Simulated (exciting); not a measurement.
# CdCl2: the Cl L₂,₃ edge from the Bethe–Salpeter equation, part 2 of 2

Aim: the Cl L₂,₃ absorption edge of CdCl2 with the electron–hole interaction treated explicitly, and what each term of the kernel does.

exciting sodium; X-ray absorption, core-level Bethe-Salpeter equation, exchange and statically screened direct term, Tamm-Dancoff, all-electron LAPW+lo LDA.

So far. Step 6 (Exchange alone): Maxima (height): 14.7 eV (0.93), 17.3 eV (0.96) and 18.7 eV (0.86). Against the independent-particle run the r.m.s. difference is 4 %. The highest maximum lies at 17.3 eV (0.96), against 14.6 eV (0.96). Step 7 (Direct term alone): Maxima (height): 4.6 eV (0.57), 6.1 eV (0.63), 10.4 eV (1.03) and 14.9 eV (0.74). The spectrum differs from the singlet run by 5 % r.m.s.

The database entry behind the starting cell has ideal inner coordinates that were not refined, so it need not match the best structure at ambient conditions.

## (8) Broadening (continued)

Against the singlet run the r.m.s. difference is 11 %. The highest maximum lies at 11.0 eV (0.82), against 10.4 eV (1.00). Only the width of each line changes; the area stays. A table step wider than the lines misses their tops.

```tsv
E (eV)	first run	this run
-7.0	0.01	0.02
-6.0	0.01	0.03
-5.0	0.01	0.03
-4.0	0.01	0.04
-3.0	0.02	0.05
-2.0	0.03	0.07
-1.0	0.09	0.10
0.0	0.09	0.13
1.0	0.12	0.17
2.0	0.20	0.23
3.0	0.26	0.30
4.0	0.46	0.40
5.0	0.52	0.47
6.0	0.58	0.53
7.0	0.56	0.57
8.0	0.68	0.64
9.0	0.75	0.71
10.0	0.92	0.79
11.0	0.95	0.82
12.0	0.92	0.81
13.0	0.87	0.78
14.0	0.76	0.73
15.0	0.77	0.68
16.0	0.69	0.63
17.0	0.55	0.56
18.0	0.52	0.51
19.0	0.49	0.48
```

## (9) Local-field cutoff

Changed against the first singlet run: cutoff of the screened term (bohr⁻¹) from 3 to 4.

input.xml reads:

```
<input>
  <title>CdCl2</title>
  <structure speciespath="." autormt="false" epslat="1.0e-5">
    <crystal>
      <basevect>3.6377227892 2.1002402316 10.9982060433</basevect>
      <basevect>-3.6377227892 2.1002402316 10.9982060433</basevect>
      <basevect>0.0000000000 -4.2004804632 10.9982060433</basevect>
    </crystal>
    <species speciesfile="Cd.xml" rmt="2.300">
      <atom coord="0.0000000000 0.0000000000 0.0000000000"/>
    </species>
    <species speciesfile="Cl.xml" rmt="2.300">
      <atom coord="0.7500000000 0.7500000000 0.7500000000"/>
      <atom coord="0.2500000000 0.2500000000 0.2500000000"/>
    </species>
  </structure>
  <groundstate do="skip" xctype="LDA_PW" ngridk="4 4 4" rgkmax="7" gmaxvr="14" nempty="8" swidth="0.001" maxscl="100" epsengy="1e-5"/>
  <xs xstype="BSE" ngridk="3 3 3" ngridq="3 3 3" vkloff="0.097 0.273 0.493" rgkmax="7" nempty="31" gqmax="4" lmaxapwwf="5" lmaxemat="3" broad="0.01654" tevout="true">
    <energywindow intv="6.382 8.061" points="456"/>
    <screening screentype="full" nempty="53"/>
    <BSE xas="true" xasspecies="2" xasatom="1" xasedge="L23" bsetype="singlet" nstlxas="1 27"/>
    <qpointset>
      <qpoint>0 0 0</qpoint>
    </qpointset>
    <plan>
      <doonly task="xsgeneigvec"/>
      <doonly task="screen"/>
      <doonly task="scrcoulint"/>
    </plan>
  </xs>
</input>
```

input.xml for the exchange start (cutoff and plan only) reads:

```
  gqmax="2.5"
  <plan>
    <doonly task="exccoulint"/>
  </plan>
```

input.xml for the last start (plan only) reads:

```
  <plan>
    <doonly task="bse"/>
  </plan>
```

Launch:

```sh
$ OMP_NUM_THREADS=1 mpirun -n 2 exciting
$ OMP_NUM_THREADS=1 mpirun -n 2 exciting
$ OMP_NUM_THREADS=2 exciting
```

Numbers of over 12 decimals in the logs are rounded to 6 here.

Output:

```text
| EXCITING SODIUM started for task xsgeneigvec ( 301)                          =
One-shot GS runs for BSE calculations
One-shot GS runs for k+qmt/2 grids
Info(xsgeneigvec): Generating eigenvectors for Q-point      1
Info(xsgeneigvec): Generation of eigenvectors finished
| EXCITING SODIUM started for task screen ( 430)                               =
Info(screenlauncher): Calculating screening for unshifted q-grid.
Info(screenlauncher): Number of q points:       6
Info(screenlauncher): lowest (partially)  unoccupied state:     17
[...]
Info(setup_bse_block): Setting up RR part of hamiltonian
Info(setup_bse_block): Singlet spin state
Info(bse): Diagonalizing RR Hamiltonian (TDA)
Info(bse): Invoking Lapack routine ZHEEVR
      4374 eigen solutions found in the interval:
         i1=       1 i2=    4374
Info(bse): Writing excition energies and oscillator strengths to text file.
Info(makespectrum_dist): Making spectrum using formula for coupling with time reversed AR basis.
Info(makespectrum_dist): Using formalism for vanishing momentum transfer.
Info(writederived): Writing quantities derived from the macroscopic dielectric function.
Info(bselauncher): Spectrum finished for iqmt=  1
Info(bselauncher): All done for BSE type singlet
```

Elapsed: 24 min, on 2 MPI ranks of Arm Neoverse V1, shared host.

Wall time by task: xsgeneigvec 4.6 s, screen 2.9 min, scrcoulint 6.3 min, exccoulint 14 min, bse 71 s.

The spectrum differs from the singlet run by 2 % r.m.s. 

```tsv
E (eV)	first run	this run
-2.0	0.03	0.03
-1.0	0.09	0.10
0.0	0.09	0.10
1.0	0.12	0.12
2.0	0.20	0.21
3.0	0.26	0.28
4.0	0.46	0.48
5.0	0.52	0.53
6.0	0.58	0.60
7.0	0.56	0.57
8.0	0.68	0.68
9.0	0.75	0.76
10.0	0.92	0.93
11.0	0.95	0.95
12.0	0.92	0.91
13.0	0.87	0.86
14.0	0.76	0.75
15.0	0.77	0.75
16.0	0.69	0.67
17.0	0.55	0.54
18.0	0.52	0.51
19.0	0.49	0.48
```

## (10) The levels of theory side by side

```tsv
level	curve passes 0.15 (eV)	highest maximum (eV)	its height
IP	4.8	14.6	0.96
RPA	5.0	17.3	0.96
direct only	1.5	10.4	1.03
singlet	1.6	10.4	1.00
```

```tsv
E (eV)	IP	RPA	direct only	singlet
-2.0	0.01	0.01	0.03	0.03
-1.0	0.01	0.01	0.10	0.09
0.0	0.02	0.02	0.10	0.09
1.0	0.05	0.04	0.12	0.12
2.0	0.05	0.05	0.22	0.20
3.0	0.08	0.08	0.29	0.26
4.0	0.12	0.12	0.50	0.46
5.0	0.16	0.15	0.55	0.52
6.0	0.27	0.25	0.62	0.58
7.0	0.29	0.27	0.60	0.56
8.0	0.30	0.29	0.72	0.68
9.0	0.37	0.35	0.80	0.75
10.0	0.40	0.37	0.96	0.92
11.0	0.51	0.47	0.95	0.95
12.0	0.67	0.62	0.91	0.92
13.0	0.82	0.77	0.85	0.87
14.0	0.84	0.79	0.73	0.76
15.0	0.92	0.90	0.74	0.77
16.0	0.86	0.85	0.65	0.69
17.0	0.96	0.95	0.52	0.55
18.0	0.85	0.86	0.49	0.52
19.0	0.82	0.84	0.46	0.49
```

## (11) Summary of results

* absorber and edge: Cl L₂,₃, atom 2
* surroundings: nearest neighbours 3 Cd at 2.66 Å (site symmetry 3m)
* first bright state: -0.83 eV from the Kohn–Sham onset, on this mesh
* highest maximum: 10.4 eV
* cost of the BSE run: 20 min on 2 MPI ranks of Arm Neoverse V1, shared host; the last task ran on as many threads

In words: Is a core exciton bound? Yes on this mesh: the first bright state (over 5 % of the brightest) lies at -0.83 eV from the Kohn–Sham onset and at -1.37 eV from the lowest bare transition of its own mesh. Changing the half width (eV) from 0.45 to 1.35 alters the spectrum by 11 % r.m.s. Changing the cutoff of the screened term (bohr⁻¹) from 3 to 4 alters the spectrum by 2 % r.m.s. Exchange alone changes the independent-particle spectrum by 4 % r.m.s. Leaving exchange out of the full kernel changes the spectrum by 5 % r.m.s. With 27 k points the binding energies are rough, and fine structure above the first lines is partly noise of the mesh. Exchange and the short-range direct term aren't converged in the kernel cutoff. The zero comes from the unshifted 4×4×4 ground-state mesh; it is exact only where the band minimum lies on that mesh. The conduction states carry no spin here, so the exchange coupling to the spinor core hole is only partly held. The Kohn–Sham onset, 186 eV, is no photon energy: the scale needs a rigid shift. Bands and screening come from semilocal DFT, whose small gap overscreens. Vibrations and energy-dependent lifetimes are left out. The structure is a published determination, not relaxed.

[Banner, clock and machine lines of the logs are left out without a mark of their own.]

[Logs are printed without paths, hosts, clocks, repeated set-up lines and the standing remarks that a program may print on its own settings, such as how far it seeks lower states.]

[Hosts, paths, dates, database ids (printed as entryN), source tags and the programs' standing remarks are cut or masked in the printed files.]
